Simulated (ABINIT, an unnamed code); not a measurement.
# InAs (F-43m): phonons by linear response, part 2 of 4

How does InAs (F-43m) vibrate, and is this structure a minimum?

ABINIT 10.8.3; DFT LDA, scalar-relativistic, plane waves, HGH norm-conserving pseudopotentials.

So far. Step 3 (Relaxing the cell and atoms): The volume changes by -5.7 % in this run and stands -5.7 % from the first cell. Step 4 (Self-consistent run for the response): The cell stands at -0.22 GPa: the relaxation ran with a smoothed and higher cutoff, and the difference is a stress of the finite basis. The relaxed cell has a = 5.920 Å (conventional setting).

The database entry behind the starting cell differs from later determinations by our own check (about 0.4 % short), so it need not match the best structure at ambient conditions.

### Step 5. Linear response at Γ

At q = 0 one unit cell holds all displacements. The response is solved for single atoms along the cell's directions, and symmetry skips those that follow from others. The crystal is treated as a metal, which screens a static field, so no field response is asked.

File dfpt_gamma.abi:

```

# common to the responses
getwfk_filepath "gso_WFK"
kptopt 2
nqpt 1
qpt 0.0 0.0 0.0
asr 0
chneut 0

# displacements
rfphon 1
rfatpol 1 2
rfdir 1 1 1
tolvrs 1.0d-10
prtwf 0
prtpot 1

# basis, mesh and filling
ecut 20.0
ixc 7
ngkpt 10 10 10
nshiftk 1
shiftk 0.0 0.0 0.0
istwfk *1
occopt 7
tsmear 0.01
nband 9
nstep 100
diemac 1000000.0
prtebands 0
prtgsr 0
useylm 1

# cell and atoms
acell 3*1.0 Angstrom
rprim 
    -2.959790449 0.0 2.959790449
    0.0 2.959790449 2.959790449
    -2.959790449 2.959790449 0.0
ntypat 2
znucl 49 33
natom 2
typat 1 2
xred 
    0.0 0.0 0.0
    0.25 0.25 0.25
pp_dirpath "./pseudo"
pseudos "In.hgh, As.hgh"
```

Command:

```
$ OMP_NUM_THREADS=1 mpirun -n 4 abinit dfpt_gamma.abi > dfpt_gamma.log
```

Numbers of over 12 decimals in the logs are rounded to 6 here.

dfpt_gamma.abo, the main output file:

```text
[banners, grids, parts of the stress and lines that vanish by symmetry left out]
- input  file    -> dfpt_gamma.abi
- output file    -> dfpt_gamma.abo
- root for input  files -> dfpt_gammai
- root for output files -> dfpt_gammao

 Symmetries : space group F-4 3 m (#216); Bravais cF (face-center cubic)
================================================================================
 Values of the parameters that define the memory need of the present run (RF).
     intxc =       0      iscf =       7    lmnmax =      14     lnmax =       6
     mgfft =      32  mpssoang =       3    mqgrid =    3001     natom =       2
  nloc_mem =       1    nspden =       1   nspinor =       1    nsppol =       1
      nsym =      24    n1xccc =       0    ntypat =       2    occopt =       7
   xclevel =       1
-    mband =           9        mffmem =           1         mkmem =         126
-   mkqmem =         126        mk1mem =         126           mpw =        1524
      nfft =       32768          nkpt =         504
- my_mband =           9
================================================================================
================================================================================

--------------------------------------------------------------------------------
------------- Echo of variables that govern the present computation ------------
--------------------------------------------------------------------------------
-
- outvars: echo of selected default values
-   iomode0 =  0 , fftalg0 =312 , wfoptalg0 =  0
-
- outvars: echo of global parameters not present in the input file
-  max_nthreads =    1
-
 -outvars: echo values of preprocessed input variables
 [... echo left out ...]
================================================================================

 chkinp: Checking input parameters for consistency.

[...]
== DATASET  1 ==================================================================
-   mpi_nproc: 4, omp_nthreads: 1 (-1 if OMP is not activated)

--- !DatasetInfo
iteration_state: {dtset: 1, }
dimensions: {natom: 2, nkpt: 504, mband: 9, nsppol: 1, nspinor: 1, nspden: 1, mpw: 1524, }
cutoff_energies: {ecut:  20.0, pawecutdg:  -1.0, }
electrons: {nelect:   8.00000000E+00, charge:   0.00000000E+00, occopt:   7.00000000E+00, tsmear:   1.00000000E-02, }
meta: {optdriver: 1, rfphon: 1, }
...

 mkfilename: getwfk from: gso_WFK

 Exchange-correlation functional for the present dataset will be:
  LDA: Perdew-Wang 92 LSD fit to Ceperley-Alder data - ixc=7
 Citation for XC functional:
  J.P.Perdew and Y.Wang, PRB 45, 13244 (1992)

 Real(R)+Recip(G) space primitive vectors, cartesian coordinates (Bohr,Bohr^-1):
 R(1)= -5.5931933  0.0000000  5.5931933  G(1)= -0.0893944 -0.0893944  0.0893944
 R(2)=  0.0000000  5.5931933  5.5931933  G(2)=  0.0893944  0.0893944  0.0893944
 R(3)= -5.5931933  5.5931933  0.0000000  G(3)= -0.0893944  0.0893944 -0.0893944
 Unit cell volume ucvol=  3.4995281E+02 bohr^3
 Angles (23,13,12)=  6.00000000E+01  6.00000000E+01  6.00000000E+01 degrees
 setup1 : take into account q-point for computing boxcut.

 getcut: wavevector=  0.0000  0.0000  0.0000  ngfft=  32  32  32
         ecut(hartree)=     20.000   => boxcut(ratio)=   2.00953

--- Pseudopotential description ------------------------------------------------
- pspini: atom type   1  psp file is ./pseudo/In.hgh

- pspini: atom type   2  psp file is ./pseudo/As.hgh

   2.06028354E+02                                ecore*ucvol(ha*bohr**3)
--------------------------------------------------------------------------------

 ==>  initialize data related to q vector <==

 The list of irreducible perturbations for this q vector is:
    1)    idir= 1    ipert=   1
    2)    idir= 1    ipert=   2

[...]
The perturbation idir=   2  ipert=   1 is
 symmetric of a previously calculated perturbation.
 So, its SCF calculation is not needed.

 The perturbation idir=   3  ipert=   1 is
 symmetric of a previously calculated perturbation.
 So, its SCF calculation is not needed.

 The perturbation idir=   2  ipert=   2 is
 symmetric of a previously calculated perturbation.
 So, its SCF calculation is not needed.

 The perturbation idir=   3  ipert=   2 is
 symmetric of a previously calculated perturbation.
 So, its SCF calculation is not needed.

--------------------------------------------------------------------------------
 Perturbation wavevector (in red.coord.)   0.000000  0.000000  0.000000
 Perturbation : displacement of atom   1   along direction   1
 Found     2 symmetries that leave the perturbation invariant.

[...]
dfpt_looppert : total number of electrons, from k and k+q
  fully or partially occupied states are    8.000000E+00 and    8.000000E+00.
 Initialisation of the first-order wave-functions :
  ireadwf=   0

--- !BeginCycle
iteration_state: {dtset: 1, }
solver: {iscf: 7, nstep: 100, nline: 4, wfoptalg: 0, }
tolerances: {tolvrs: 1.00E-10, }
...

     iter   2DEtotal(Ha)        deltaE(Ha) residm    vres2
-ETOT  1   6.075257     -2.966E+01 1.497E-01 2.704E+03
 ETOT  2   5.209166     -8.661E-01 6.301E-04 1.344E+02
 ETOT  3   5.165672     -4.349E-02 1.083E-04 2.071E+00
 ETOT  4   5.165084     -5.880E-04 2.808E-06 5.385E-02
 ETOT  5   5.165072     -1.150E-05 1.097E-07 8.269E-04
[...]
At SCF step    9       vres2   =  3.19E-11 < tolvrs=  1.00E-10 =>converged.
[...]
Mean square residual over all n,k,spin=   23.417E-17; max=  41.705E-16

 Thirteen components of 2nd-order total energy (hartree) are
 1,2,3: 0th-order hamiltonian combined with 1st-order wavefunctions
     kin0=   2.94839021E+01 eigvalue=   1.23445077E+00  local=  -7.94589085E+00
 4,5,6: 1st-order hamiltonian combined with 1st and 0th-order wfs
 loc psp =  -1.79635509E+01  Hartree=   3.20935543E+00     xc=  -2.63431839E+00
 note that "loc psp" includes a xc core correction that could be resolved
 7,8,9: eventually, occupation + non-local contributions
    edocc=   2.40239502E+00     enl0=   4.81810734E+00   enl1=  -4.31724517E+01
 1-9 gives the relaxation energy (to be shifted if some occ is /=2.0)
   erelax=  -3.05680013E+01
 10,11,12 Non-relaxation  contributions : frozen-wavefunctions and Ewald
 fr.local=   5.09314290E-01 fr.nonlo=   2.39901309E+01  Ewald=   1.12336280E+01
 13,14 Frozen wf xc core corrections (1) and (2)
 frxc 1  =   0.00000000E+00  frxc 2 =   0.00000000E+00
 Resulting in :
 2DEtotal=    0.5165071928E+01 Ha. Also 2DEtotal=    0.140548767210E+03 eV
    (2DErelax=   -3.0568001251E+01 Ha. 2DEnonrelax=    3.5733073179E+01 Ha)
    (  non-var. 2DEtotal :    5.1650718330E+00 Ha)

[...]
Perturbation wavevector (in red.coord.)   0.000000  0.000000  0.000000
 Perturbation : displacement of atom   2   along direction   1
 Found     2 symmetries that leave the perturbation invariant.

--------------------------------------------------------------------------------

--------------------------------------------------------------------------------

 dfpt_looppert : total number of electrons, from k and k+q
  fully or partially occupied states are    8.000000E+00 and    8.000000E+00.
 Initialisation of the first-order wave-functions :
  ireadwf=   0

--- !BeginCycle
iteration_state: {dtset: 1, }
solver: {iscf: 7, nstep: 100, nline: 4, wfoptalg: 0, }
tolerances: {tolvrs: 1.00E-10, }
...

     iter   2DEtotal(Ha)        deltaE(Ha) residm    vres2
-ETOT  1   38.944259952353     -1.633E+02 7.667E-01 6.569E+04
[...]
ETOT  9   5.165937     -1.810E-11 1.074E-13 4.181E-10
 ETOT 10   5.165937     -7.390E-13 8.824E-16 1.860E-12

 At SCF step   10       vres2   =  1.86E-12 < tolvrs=  1.00E-10 =>converged.
[...]
Mean square residual over all n,k,spin=   71.690E-18; max=  88.244E-17

 Thirteen components of 2nd-order total energy (hartree) are
 1,2,3: 0th-order hamiltonian combined with 1st-order wavefunctions
     kin0=   1.87783071E+02 eigvalue=   7.22896845E+00  local=  -1.08435597E+02
 4,5,6: 1st-order hamiltonian combined with 1st and 0th-order wfs
 loc psp =  -6.54604283E+01  Hartree=   4.31074533E+01     xc=  -1.97043302E+01
 note that "loc psp" includes a xc core correction that could be resolved
 7,8,9: eventually, occupation + non-local contributions
    edocc=   1.76101168E+01     enl0=   6.94390759E+01   enl1=  -3.28597088E+02
 1-9 gives the relaxation energy (to be shifted if some occ is /=2.0)
   erelax=  -1.97028758E+02
 10,11,12 Non-relaxation  contributions : frozen-wavefunctions and Ewald
 fr.local=   2.66898464E+01 fr.nonlo=   1.64271221E+02  Ewald=   1.12336280E+01
 13,14 Frozen wf xc core corrections (1) and (2)
 frxc 1  =   0.00000000E+00  frxc 2 =   0.00000000E+00
 Resulting in :
 2DEtotal=    0.5165937430E+01 Ha. Also 2DEtotal=    0.140572318729E+03 eV
    (2DErelax=   -1.9702875812E+02 Ha. 2DEnonrelax=    2.0219469555E+02 Ha)
    (  non-var. 2DEtotal :    5.1659374492E+00 Ha)

[...]
---- first-order wavefunction calculations are completed ----

 ==> Compute Derivative Database <==

 [... matrices left out ...]
  Phonon wavevector (reduced coordinates) :  0.00000  0.00000  0.00000
 Phonon energies in Hartree :
   6.451842E-06  6.451843E-06  6.451843E-06  9.994597E-04  9.994597E-04
   9.994597E-04
 Phonon frequencies in cm-1    :
-  1.416016E+00  1.416016E+00  1.416016E+00  2.193560E+02  2.193560E+02
-  2.193560E+02

== END DATASET(S) ==============================================================
================================================================================

 -outvars: echo values of variables after computation
            acell      1.8897261259E+00  1.8897261259E+00  1.8897261259E+00 Bohr
           etotal      5.1659374299E+00
            fcart      0.0000000000E+00  0.0000000000E+00  0.0000000000E+00
           strten      0.0000000000E+00  0.0000000000E+00  0.0000000000E+00
================================================================================
```

Hardware: 4 MPI ranks of Arm Neoverse V1, shared host.

Read from the output:

```
largest acoustic frequency at the zone centre before the sum rule : 1.42 cm⁻¹
highest optical zone-centre mode (no LO-TO term)                  : 219.4 cm⁻¹
lowest optical zone-centre mode                                   : 219.4 cm⁻¹
```

The acoustic modes at Γ come out as far as 1.4 cm⁻¹ from zero, where they should vanish, a small numerical error.

### Step 6. Linear response on the mesh

Linear response treats each wavevector of the 2×2×2 mesh in the unit cell; the first-order potentials are kept for the electron-phonon matrix elements.

File dfpt_q.abi:

```
ndtset 2

# wavevectors
qpt1 0.5 0.0 0.0
qpt2 0.5 0.5 0.0

# displacements
getwfk_filepath "gso_WFK"
getwfq_filepath "gso_WFK"
kptopt 3
nqpt 1
rfphon 1
rfatpol 1 2
rfdir 1 1 1
tolvrs 1.0d-10
prtwf 0
prtpot 1

# basis, mesh and filling
ecut 20.0
ixc 7
ngkpt 10 10 10
nshiftk 1
shiftk 0.0 0.0 0.0
istwfk *1
occopt 7
tsmear 0.01
nband 9
nstep 100
diemac 1000000.0
prtebands 0
prtgsr 0
useylm 1

# cell and atoms
acell 3*1.0 Angstrom
rprim 
    -2.959790449 0.0 2.959790449
    0.0 2.959790449 2.959790449
    -2.959790449 2.959790449 0.0
ntypat 2
znucl 49 33
natom 2
typat 1 2
xred 
    0.0 0.0 0.0
    0.25 0.25 0.25
pp_dirpath "./pseudo"
pseudos "In.hgh, As.hgh"
```

Command:

```
$ OMP_NUM_THREADS=1 mpirun -n 4 abinit dfpt_q.abi > dfpt_q.log
```

dfpt_q.abo, the main output file:

```text
[banners, grids, parts of the stress and lines that vanish by symmetry left out]
- input  file    -> dfpt_q.abi
- output file    -> dfpt_q.abo
- root for input  files -> dfpt_qi
[...]
DATASET    1 : space group F-4 3 m (#216); Bravais cF (face-center cubic)
[...]
nfft =       32768          nkpt =        1000
[...]
DATASET    2 : space group F-4 3 m (#216); Bravais cF (face-center cubic)
[...]
nfft =       32768          nkpt =        1000
[...]
== DATASET  1 ==================================================================
[...]
cutoff_energies: {ecut:  20.0, pawecutdg:  -1.0, }
[...]
Exchange-correlation functional for the present dataset will be:
  LDA: Perdew-Wang 92 LSD fit to Ceperley-Alder data - ixc=7
[...]
Perturbation : displacement of atom   1   along direction   1
[...]
-ETOT  1   85.592223447916      3.730E+01 1.046E+00 4.599E+05
 ETOT  2   8.859080     -7.673E+01 1.439E-01 1.566E+04
 ETOT  3   7.380860     -1.478E+00 1.115E-02 6.563E+03
 ETOT  4   6.590191     -7.907E-01 5.224E-03 3.509E+02
 ETOT  5   6.551884     -3.831E-02 4.919E-04 1.595E+01
[...]
At SCF step   12       vres2   =  1.81E-11 < tolvrs=  1.00E-10 =>converged.
[...]
Perturbation : displacement of atom   1   along direction   2
[...]
-ETOT  1   7.295211     -2.936E+01 1.602E-01 5.886E+03
[...]
At SCF step    9       vres2   =  6.44E-11 < tolvrs=  1.00E-10 =>converged.
[...]
Perturbation : displacement of atom   2   along direction   1
[...]
-ETOT  1   485.48303818159      2.484E+02 1.838E+00 2.718E+06
[...]
At SCF step   12       vres2   =  8.67E-11 < tolvrs=  1.00E-10 =>converged.
[...]
Perturbation : displacement of atom   2   along direction   2
[...]
-ETOT  1   48.385292747371     -1.564E+02 7.879E-01 8.962E+04
[...]
At SCF step   10       vres2   =  1.37E-11 < tolvrs=  1.00E-10 =>converged.
[...]
Phonon wavevector (reduced coordinates) :  0.50000  0.00000  0.00000
 Phonon energies in Hartree :
[...]
Phonon frequencies in cm-1    :
-  4.679867E+01  4.679867E+01  1.584230E+02  2.073314E+02  2.171061E+02
-  2.171061E+02
[...]
== DATASET  2 ==================================================================
[...]
cutoff_energies: {ecut:  20.0, pawecutdg:  -1.0, }
[...]
Exchange-correlation functional for the present dataset will be:
  LDA: Perdew-Wang 92 LSD fit to Ceperley-Alder data - ixc=7
[...]
- 33.00000   5.00000     10605                znucl, zion, pspdat
[...]
Perturbation : displacement of atom   1   along direction   1
[...]
-ETOT  1   31.579391285926     -1.264E+01 2.335E+00 1.139E+05
[...]
At SCF step   11       vres2   =  4.74E-11 < tolvrs=  1.00E-10 =>converged.
[...]
Perturbation : displacement of atom   2   along direction   1
[...]
-ETOT  1   235.19488229804      9.435E+00 2.928E+01 9.746E+05
[...]
ETOT 10   6.560097     -1.012E-11 9.076E-01 6.166E-10
 ETOT 11   6.560097      3.695E-13 3.177E-04 1.662E-11
 At SCF step   11       vres2   =  1.66E-11 < tolvrs=  1.00E-10 =>converged.
[...]
Phonon wavevector (reduced coordinates) :  0.50000  0.50000  0.00000
 Phonon energies in Hartree :
[...]
Phonon frequencies in cm-1    :
-  5.829745E+01  5.829745E+01  1.748902E+02  2.017271E+02  2.150800E+02
-  2.150800E+02
[...]
strten1     0.0000000000E+00  0.0000000000E+00  0.0000000000E+00
           strten2     0.0000000000E+00  0.0000000000E+00  0.0000000000E+00
================================================================================
```

Hardware: 4 MPI ranks.

Numbers from this step:

```yaml
lowest_mode_on_the_q_mesh_acoustic_ones_at_the_zone_centre_apart: 46.8 cm⁻¹
```

Frequencies (cm⁻¹) before the sum rule at the irreducible wavevectors but Γ, which is solved apart; negative means imaginary. Frequencies by wavevector:

```
q (fractions)  star  mode 1  mode 2  mode 3  mode 4  mode 5  mode 6
      0.5 0 0     4    46.8    46.8   158.4   207.3   217.1   217.1
    0.5 0.5 0     3    58.3    58.3   174.9   201.7   215.1   215.1
```

(Part 2 of 4 ends here.)

[Host names and launcher messages were left out of these logs when they were recorded.]

[Logs are printed without paths, hosts, clocks, repeated set-up lines and the standing remarks that a program may print on its own settings, such as how far it seeks lower states.]

[Hosts, paths, dates, database ids (printed as entryN), source tags and the programs' standing remarks are cut or masked in the printed files.]
